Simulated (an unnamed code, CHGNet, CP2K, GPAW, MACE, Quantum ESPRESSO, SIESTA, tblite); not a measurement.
# Quantum ESPRESSO on I-4 (COD entry) Al2CdS4, size series (56 atoms): settings compared

How far do other settings of Quantum ESPRESSO move the forces in I-4 (COD entry) Al2CdS4, size series (56 atoms)? One run of the same program serves as the yardstick.

Main program and level: Quantum ESPRESSO 7.5; the method is named at each step.

## (1) The structure

The cell holds 56 atoms: 16 Al, 8 Cd and 32 S. Its edges and angles: a = 11.128 Å, b = 11.128 Å, c = 10.320 Å, α = 90.0°, β = 90.0°, γ = 90.0°. It derives from Al2CdS4 (I-4 (measured, COD)), repeated 2×2×1. I-4 (COD entry) Al2CdS4 (cell 5.564, 5.564, 10.32, 90, 90, 90), 2 x 2 x 1 conventional cells; every coordinate displaced by a Gaussian of 0.08 Å. Then every atom was moved at random, 0.03 Å r.m.s. a Cartesian component.

The yardstick, on the same geometry:

```
method                                           : Kohn-Sham DFT, PBE, SSSP efficiency 1.3.0 pseudopotentials, plane waves (Quantum ESPRESSO 7.5); sssp-pbe-1.3.0-efficiency, cutoffs 45/360 Ry, Γ point
r.m.s. force component                           : 1.267 eV/Å
longest force                                    : 4.471 eV/Å
pressure                                         : 1.073 GPa
gap (highest filled to lowest empty level) : 2.17 eV
time                                             : 2.4 min on 4 MPI ranks of Arm Neoverse V2, shared host
CPU time                                         : 9.5 min
```

## (2) PBE, sg15-1.2, 60/240 Ry

Method: Kohn-Sham DFT, PBE, SG15 1.2 norm-conserving pseudopotentials, plane waves.

File pw.in:

```
&control
  calculation = 'scf'
  pseudo_dir = './pseudo'
  outdir = './tmp'
  disk_io = 'none'
  tprnfor = .true.
  tstress = .true.
/
&system
  ibrav = 0
  nat = 56
  ntyp = 3
  ecutwfc = 60
  ecutrho = 240
  nosym = .true.
  occupations = 'smearing'
  smearing = 'fd'
  degauss = 0.003675
/
&electrons
  conv_thr = 2.8e-07
  electron_maxstep = 100
  mixing_beta = 0.2
  mixing_mode = 'local-TF'
  diagonalization = 'david'
/
ATOMIC_SPECIES
Al 26.982 Al.upf
Cd 112.414 Cd.upf
S 32.060 S.upf
CELL_PARAMETERS angstrom
11.12800 0.00000 0.00000
0.00000 11.12800 0.00000
0.00000 0.00000 10.32000
ATOMIC_POSITIONS crystal
Al 0.00872 0.25071 0.25284
Al 0.24665 0.00040 0.74799
Al 0.01160 0.00698 0.99187
Al 0.24722 0.25554 0.48837
Cd 0.25097 0.25335 0.99457
Cd 0.99939 0.99452 0.50266
S 0.13951 0.11662 0.12593
S 0.38150 0.38727 0.12199
S 0.12369 0.38496 0.86540
S 0.36359 0.12634 0.86974
S 0.36264 0.36960 0.61847
S 0.11499 0.13443 0.60983
S 0.37523 0.12925 0.37167
S 0.13010 0.37140 0.36176
Al 0.00158 0.75243 0.25145
Al 0.24101 0.48798 0.75459
Al 0.00566 0.50116 0.01235
Al 0.26133 0.76829 0.49802
Cd 0.25699 0.75100 0.01134
Cd 0.99838 0.49261 0.50603
S 0.12940 0.61630 0.12737
S 0.36932 0.87874 0.14422
S 0.12722 0.86852 0.85864
S 0.37100 0.62957 0.86727
S 0.37392 0.87981 0.64458
S 0.12256 0.62240 0.63705
S 0.36635 0.62223 0.37266
S 0.12663 0.86943 0.35728
Al 0.49775 0.24422 0.24852
Al 0.77377 0.97987 0.75716
Al 0.50372 0.00893 0.99928
Al 0.76347 0.24388 0.48845
Cd 0.75322 0.24976 0.00003
Cd 0.49005 0.00758 0.48985
S 0.63220 0.13528 0.12911
S 0.87369 0.38167 0.13297
S 0.62377 0.36652 0.87741
S 0.87270 0.11987 0.86917
S 0.86665 0.37169 0.62853
S 0.62122 0.13798 0.62406
S 0.85767 0.12522 0.37721
S 0.63800 0.37977 0.34949
Al 0.50077 0.74353 0.23692
Al 0.75340 0.50323 0.73903
Al 0.49776 0.50501 0.00222
Al 0.75424 0.75599 0.49247
Cd 0.74794 0.76056 0.00330
Cd 0.49333 0.49998 0.50869
S 0.61006 0.61592 0.12916
S 0.87916 0.88055 0.13396
S 0.61659 0.87926 0.86619
S 0.88657 0.62695 0.87206
S 0.88075 0.85474 0.62214
S 0.62473 0.63570 0.62062
S 0.86511 0.61835 0.35976
S 0.63138 0.87205 0.37138
K_POINTS gamma
```

Run with:

```sh
OMP_NUM_THREADS=1 mpirun -np 4 pw.x -in pw.in > output.txt
```

The log of the run:

```text
Program PWSCF
     gamma-point specific algorithms are used
     one sub-group per band group will be used
     scalapack distributed-memory algorithm (size of sub-group:  2*  2 procs)
     Parallelization info
     sticks:   dense  smooth     PW     G-vecs:    dense   smooth      PW
     Min        2104    2104    522               135344   135344   16914
     Max        2106    2106    524               135354   135354   16924
     Sum        8421    8421   2093               541397   541397   67677
     bravais-lattice index     =            0
     lattice parameter (alat)  =      21.0289  a.u.
     unit-cell volume          =    8624.0354 (a.u.)^3
     number of atoms/cell      =           56
     number of atomic types    =            3
     number of electrons       =       528.00
     number of Kohn-Sham states=          317
     kinetic-energy cutoff     =      60.0000  Ry
     charge density cutoff     =     240.0000  Ry
     scf convergence threshold =      2.8E-07
     mixing beta               =       0.2000
     number of iterations used =            8  local-TF  mixing
     Exchange-correlation= PBE
                           (   1   4   3   4   0   0   0)
     crystal axes: (cart. coord. in units of alat)
               a(1) = (   1.000000   0.000000   0.000000 )
               a(2) = (   0.000000   1.000000   0.000000 )
               a(3) = (   0.000000   0.000000   0.927390 )
     reciprocal axes: (cart. coord. in units 2 pi/alat)
               b(1) = (  1.000000  0.000000  0.000000 )
               b(2) = (  0.000000  1.000000  0.000000 )
               b(3) = (  0.000000  0.000000  1.078295 )
     PseudoPot. # 1 for Al:
     Pseudo is Norm-conserving, Zval = 11.0
     PseudoPot. # 2 for Cd:
     Pseudo is Norm-conserving, Zval = 20.0
     PseudoPot. # 3 for S :
     Pseudo is Norm-conserving, Zval =  6.0
     atomic species   valence    mass     pseudopotential
     Al               11.00    26.98200     Al( 1.00)
     Cd               20.00   112.41400     Cd( 1.00)
     S                 6.00    32.06000     S ( 1.00)
     No symmetry found
   Cartesian axes
     number of k points=     1  Fermi-Dirac smearing, width (Ry)=  0.0037
                       cart. coord. in units 2pi/alat
        k(    1) = (   0.0000000   0.0000000   0.0000000), wk =   2.0000000
     Dense  grid:   270699 G-vectors     FFT dimensions: ( 108, 108, 100)
     Initial potential from superposition of free atoms
     starting charge     526.0895, renormalised to     528.0000
     Starting wfcs are random
     Self-consistent Calculation
     iteration #  1     ecut=    60.00 Ry     beta= 0.20
     Threshold (ethr) on eigenvalues was too large:
     Diagonalizing with lowered threshold
     total energy              =   -5360.07443105 Ry
     estimated scf accuracy    <       4.03508539 Ry
     iteration #  2     ecut=    60.00 Ry     beta= 0.20
     negative rho (up, down):  2.365E-05 0.000E+00
     total energy              =   -5358.70867283 Ry
     estimated scf accuracy    <       2.93329784 Ry
     iteration #  3     ecut=    60.00 Ry     beta= 0.20
     total energy              =   -5359.21269345 Ry
     estimated scf accuracy    <       0.15491010 Ry
     iteration #  4     ecut=    60.00 Ry     beta= 0.20
     total energy              =   -5359.19576097 Ry
     estimated scf accuracy    <       0.06794428 Ry
     iteration #  5     ecut=    60.00 Ry     beta= 0.20
     total energy              =   -5359.20346047 Ry
     estimated scf accuracy    <       0.01125722 Ry
     iteration #  6     ecut=    60.00 Ry     beta= 0.20
     total energy              =   -5359.20362874 Ry
     estimated scf accuracy    <       0.00575771 Ry
[...]
total energy              =   -5359.20341980 Ry
[...]
iteration # 14     ecut=    60.00 Ry     beta= 0.20
     total energy              =   -5359.20342028 Ry
     estimated scf accuracy    <       0.00000099 Ry
     iteration # 15     ecut=    60.00 Ry     beta= 0.20
     total energy              =   -5359.20342032 Ry
     estimated scf accuracy    <       0.00000078 Ry
     iteration # 16     ecut=    60.00 Ry     beta= 0.20
     End of self-consistent calculation
          k = 0.0000 0.0000 0.0000 ( 33839 PWs)   bands (ev):
   -97.9288 -97.7204 -97.6987 -97.6935 -97.6762 -97.3553 -97.2780 -97.2704
   -97.2697 -97.2231 -97.1905 -97.1868 -97.1600 -97.0192 -96.8866 -96.7798
   -96.0676 -95.9101 -95.8859 -95.8645 -95.7968 -95.7843 -95.6860 -95.6182
   -59.3475 -59.3125 -59.2985 -59.1785 -59.1569 -59.1499 -59.1172 -59.1148
   -59.1060 -59.1014 -59.0897 -59.0881 -59.0662 -59.0655 -59.0554 -58.8290
   -58.7970 -58.7787 -58.7467 -58.7292 -58.7168 -58.7087 -58.7075 -58.7067
[...]
10.1978  10.2973  10.3510  10.4166  10.4998  10.5308  10.5565  10.6627
    10.8022  10.8463  10.8804  10.9163  10.9446  11.0347  11.1826  11.2043
    11.3151  11.3804  11.4219  11.4641  11.5372  11.5979  11.6208  11.6697
    11.7700  11.8069  11.8313  11.8974  11.9237
     the Fermi energy is     6.8182 ev
!    total energy              =   -5359.20342034 Ry
     estimated scf accuracy    <       0.00000010 Ry
     smearing contrib. (-TS)   =      -0.00000000 Ry
     internal energy E=F+TS    =   -5359.20342034 Ry
     The total energy is F=E-TS. E is the sum of the following terms:
     one-electron contribution =   -3738.83316011 Ry
     hartree contribution      =    1795.17533876 Ry
     xc contribution           =    -617.08196484 Ry
     ewald contribution        =   -2798.46363415 Ry
     convergence has been achieved in  16 iterations
     Forces acting on atoms (cartesian axes, Ry/au):
     atom    1 type  1   force =    -0.04206700   -0.02627035   -0.02798475
     atom    2 type  1   force =    -0.02971601    0.02618366   -0.00102948
     atom    3 type  1   force =    -0.00792532   -0.03254510    0.00742207
     atom    4 type  1   force =    -0.00351192   -0.02569171    0.01192790
     atom    5 type  2   force =    -0.01545963    0.05488510    0.02549545
     atom    6 type  2   force =    -0.01452202   -0.01511391   -0.04242429
[...]
atom   54 type  3   force =     0.07400861    0.01491557    0.04390730
     atom   55 type  3   force =     0.00396011    0.07084143   -0.00767759
     atom   56 type  3   force =    -0.01007954   -0.04142495   -0.04144141
     Total force =     0.638498     Total SCF correction =     0.000711
     Computing stress (Cartesian axis) and pressure
          total   stress  (Ry/bohr**3)                   (kbar)     P=       10.13
   0.00003349   0.00004532  -0.00000928            4.93        6.67       -1.36
   0.00004532   0.00004498   0.00004305            6.67        6.62        6.33
  -0.00000928   0.00004305   0.00012820           -1.36        6.33       18.86
     Message from routine punch:
     Nothing written, as per user request (disk_io='none')
```

The job ended after 2.1 min (4 MPI ranks of Arm Neoverse V2, shared host; peak memory 1.6 GiB; 8.4 min of CPU time).

Banners, paths, timers and routine set-up lines are dropped from the logs unmarked, and long logs keep their key lines alone; longer cuts are marked.

Against the reference:

```
r.m.s. force component                           : 1.267 eV/Å
r.m.s. difference of force components            : 3.449 meV/Å
longest difference of force vectors              : 11.45 meV/Å
force difference over r.m.s. force               : 0.2723 %
slope of forces against the reference's          : 0.9999
correlation of force components                  : 1
gap (highest filled to lowest empty level) : 2.17 eV
gap difference                                   : 0.0002 eV
pressure                                         : 1.014 GPa
pressure difference                              : -0.059 GPa
```

This is a coarse setting, run to see what it loses.

Length of the force difference by element (eV/Å):

| element | atoms | mean | most |
| --- | --- | --- | --- |
| Al | 16 | 0.0034 | 0.0056 |
| Cd | 8 | 0.0046 | 0.0093 |
| S | 32 | 0.0065 | 0.011 |

Levels nearest the highest filled one (eV from it): -0.62, -0.59, -0.54, -0.46, -0.43, -0.36, -0.32, -0.30, -0.28, -0.09, -0.06, 0.00, 2.17, 2.72, 2.83, 2.93, 3.02, 3.06, 3.32, 3.39, 3.54, 3.66, 3.73, 3.77.

A closer look about S7, picked at random: 9 atoms, nearest first, numbered in the order of the input, with positions taken from that point.

| atom | x | y | z | distance (Å) | bonds | Fx | Fy | Fz (eV/Å) |
| --- | --- | --- | --- | --- | --- | --- | --- | --- |
| S7 | 0.00 | 0.00 | 0.00 | 0.00 | 3 | -2.30 | -0.46 | 1.16 |
| Al3 | -1.42 | -1.22 | -1.38 | 2.33 | 4 | -0.20 | -0.84 | 0.19 |
| Cd5 | 1.24 | 1.52 | -1.36 | 2.39 | 4 | -0.40 | 1.41 | 0.66 |
| Al1 | -1.46 | 1.49 | 1.31 | 2.46 | 4 | -1.08 | -0.68 | -0.72 |
| S10 | 2.49 | 0.11 | -2.64 | 3.64 | 3 | 2.12 | -2.30 | -1.17 |
| S28 | -0.14 | -2.75 | 2.39 | 3.65 | 3 | 1.17 | -0.24 | 0.52 |
| S13 | 2.62 | 0.14 | 2.54 | 3.65 | 3 | -2.30 | 2.40 | -2.05 |
| S22 | 2.56 | -2.65 | 0.19 | 3.69 | 3 | 2.35 | 1.55 | 0.35 |
| S14 | -0.10 | 2.84 | 2.43 | 3.74 | 3 | 0.53 | -0.40 | -0.50 |

Forces lie 0.27 % from the reference's, at 0.88 times its CPU time.

## (3) PBE+D3(BJ), sssp-1.3.0-efficiency, 45/360 Ry

Method: Kohn-Sham DFT, PBE+D3(BJ), SSSP efficiency 1.3.0 pseudopotentials, plane waves.

The pseudopotential files are exchanged too: ./pseudo now holds the set sssp-pbe-1.3.0-efficiency.

Edit pw.in of step 2 so:

```diff
@@ -12,4 +12,4 @@
   ntyp = 3
-  ecutwfc = 60
-  ecutrho = 240
+  ecutwfc = 45
+  ecutrho = 360
   nosym = .true.
@@ -18,2 +18,5 @@
   degauss = 0.003675
+  vdw_corr = 'dft-d3'
+  dftd3_version = 4
+  dftd3_threebody = .false.
 /
```

The log of the run:

```text
[banner, memory and clock lines left out]
Program PWSCF
     gamma-point specific algorithms are used
     one sub-group per band group will be used
[... lines left out ...]
     total energy              =   -2385.47058175 Ry
[... lines left out ...]
     c_bands:  1 eigenvalues not converged
[... lines left out ...]
     total energy              =   -2385.48873072 Ry
[... lines left out ...]
     total energy              =   -2385.48873068 Ry
[... lines left out ...]
     the Fermi energy is     5.4622 ev
!    total energy              =   -2385.48873066 Ry
[... lines left out ...]
     The total energy is F=E-TS. E is the sum of the following terms:
[... lines left out ...]
     convergence has been achieved in  19 iterations
     Forces acting on atoms (cartesian axes, Ry/au):
     atom    1 type  1   force =    -0.04201332   -0.02628201   -0.02796450
     atom    2 type  1   force =    -0.02974715    0.02627672   -0.00090438
     atom    3 type  1   force =    -0.00781668   -0.03254166    0.00743860
[...]
atom   55 type  3   force =     0.00376352    0.07051829   -0.00787329
     atom   56 type  3   force =    -0.01007754   -0.04089934   -0.04161427
     Total force =     0.638948     Total SCF correction =     0.000592
     Computing stress (Cartesian axis) and pressure
          total   stress  (Ry/bohr**3)                   (kbar)     P=      -10.92
  -0.00010986   0.00004520  -0.00000918          -16.16        6.65       -1.35
   0.00004520  -0.00009874   0.00004308            6.65      -14.52        6.34
  -0.00000918   0.00004308  -0.00001404           -1.35        6.34       -2.07
     Message from routine punch:
     Nothing written, as per user request (disk_io='none')
```

It took 2.4 min on 4 MPI ranks; peak memory 3.1 GiB; 9.5 min of CPU time.

Against the reference:

- r.m.s. force component: 1.267 eV/Å
- r.m.s. difference of force components: 5.666 meV/Å
- longest difference of force vectors: 16.41 meV/Å
- force difference over r.m.s. force: 0.4473 %
- slope of forces against the reference's: 1.001
- correlation of force components: 1
- gap (highest filled to lowest empty level): 2.17 eV
- gap difference: 0 eV
- pressure: -1.092 GPa
- pressure difference: -2.164 GPa

Against the first run (0.27 %), the force difference from the reference is 0.45 %, at 1.1 times the CPU time; the model has changed, so this is no error of the program alone.

## (4) Side by side

Differences are against the plane-wave reference, forces as r.m.s. over components; share is that over the reference's r.m.s. force, slope the least-squares factor from reference forces to these. Total energies of different programs have different zeros and aren't compared.

| run | Δ force, r.m.s. (meV/Å) | share (%) | slope | Δ pressure (GPa) | Δ gap (eV) | cores | CPU time | memory (GiB) |
| --- | --- | --- | --- | --- | --- | --- | --- | --- |
| reference | - | - | - | - | - | 4 | 9.5 min | 3.1 |
| QE PBE, sg15-1.2, 60/240 Ry (coarse) | 3.45 | 0.272 | 1.000 | -0.059 | 2.0e-4 | 4 | 8.4 min | 1.6 |
| QE PBE+D3(BJ), sssp-1.3.0-efficiency, 45/360 Ry | 5.67 | 0.447 | 1.001 | -2.16 | 0 | 4 | 9.5 min | 3.1 |

Rows marked coarse were listed beforehand as settings not expected to be converged; some can still land near the reference.

CPU time is summed over cores on a shared host, where runs went side by side, so it is rough. Symmetry, cutoffs, thresholds, outputs and thread counts weren't matched or tuned between programs; memory under MPI is the largest rank's times the ranks.

## (5) Summary of results

| Item | Value |
| --- | --- |
| nearest in forces | QE PBE, sg15-1.2, 60/240 Ry (coarse), 0.27 % |
| its CPU time | 8.4 min |

In the reference's own program, potentials and cutoffs, a change of model alone moves forces by 0.45 % (QE PBE+D3(BJ), sssp-1.3.0-efficiency, 45/360 Ry). Runs with settings chosen to be coarse differ by 0.27 % (QE PBE, sg15-1.2, 60/240 Ry), their programs' other errors included. None of the electronic-structure runs in the table takes under half the reference's CPU time of 9.5 min; they take 0.88 to 1.00 times as much. PBE gaps agree with the reference's 2.17 eV within 0.001 eV. These are spacings on the run's k-points, which needn't hold the band edges. The potentials hold different valence shells: 336 electrons in the reference, 528 in Quantum ESPRESSO with SG15; this bears on time and differences. The reference's pressure holds the uncorrected Pulay stress of its 45 Ry basis, so small pressure differences, and their order, may be the reference's own error. The electronic-structure runs sample only Γ, in a cell whose shortest periodic width is 10 Å.

[Also dropped from logs without a mark: logging warnings of Python, and SIESTA's first energy breakdown and zero terms.]

[Logs are printed without paths, hosts, clocks, repeated set-up lines and the standing remarks that a program may print on its own settings, such as how far it seeks lower states.]

[Hosts, paths, dates, database ids (printed as entryN), source tags and the programs' standing remarks are cut or masked in the printed files.]
